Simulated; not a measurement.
Two G0W0 runs on As2S3 (layers cut from the bulk crystal).

The cell holds 10 atoms: 6 S and 4 As. Cell: a = 11.400 Å, b = 4.238 Å, c = 28.500 Å, α = 90.0°, β = 90.0°, γ = 90.0°. It derives from As2S3. Vacuum lies along c.

```xyz
10
Lattice="11.3997 -0.0691 0.0000 0.0245 4.2380 0.0000 0.0000 0.0000 28.5000" Properties=species:S:1:pos:R:3
S     9.6003    2.0130   12.9169
S     4.6630    2.0432   12.9155
As   11.2126    0.5068   13.5759
As    3.0326    0.5566   13.5749
S     7.1431    3.9854   13.9394
S     1.4310    1.9010   14.5606
As    8.7447    2.6410   14.9251
As    5.5250    2.6603   14.9241
S    10.3751    4.1276   15.5845
S     3.9128    4.1665   15.5831
```

The structure was relaxed with PBE-D3(BJ). The runs that relaxed it are not among those shown.

The first (start PBE, 2×4×1 mesh, 1105 empty bands, screening to 50 eV, PAW set soft_1 files; 8 threads of AMD EPYC 7B13 (Zen 3), shared host) gave, on its mesh: starting gap 2.03 eV, G0W0 gap 3.42 eV, mean of 1 + 4πα/V (set by the cell height) 1.85, 17 min.

**Question.** The second changes empty bands from 1105 to 463 and screening cutoff (eV) from 50.0 to 28. What does it give?

It gave: starting gap 2.03 eV, G0W0 gap 3.35 eV, mean of 1 + 4πα/V (set by the cell height) 1.86, 5.3 min. The G0W0 gap moves by −0.07 eV, +0.00 eV from the start and −0.07 eV from the correction. Σc changes by +0.24 eV at the valence top and +0.17 eV at the conduction bottom, and Σx − Vxc between them by +0.0001 eV.

Limits: not at the basis limit; coarse mesh for a sheet; no spin-orbit coupling.

[Paths, hosts, dates, memory and timing lines, banners, echoed tables and standing remarks are left out of the program output.]

[Logs are printed without paths, hosts, clocks, repeated set-up lines and the standing remarks that a program may print on its own settings, such as how far it seeks lower states.]

[Runs of the session that timed out or met a known fault of the program may be left out.]

[Cells called generated may have been cut or substituted from an entry of the Crystallography Open Database or the Materials Project.]

[Hosts, paths, dates, database ids (printed as entryN), source tags and the programs' standing remarks are cut or masked in the printed files.]
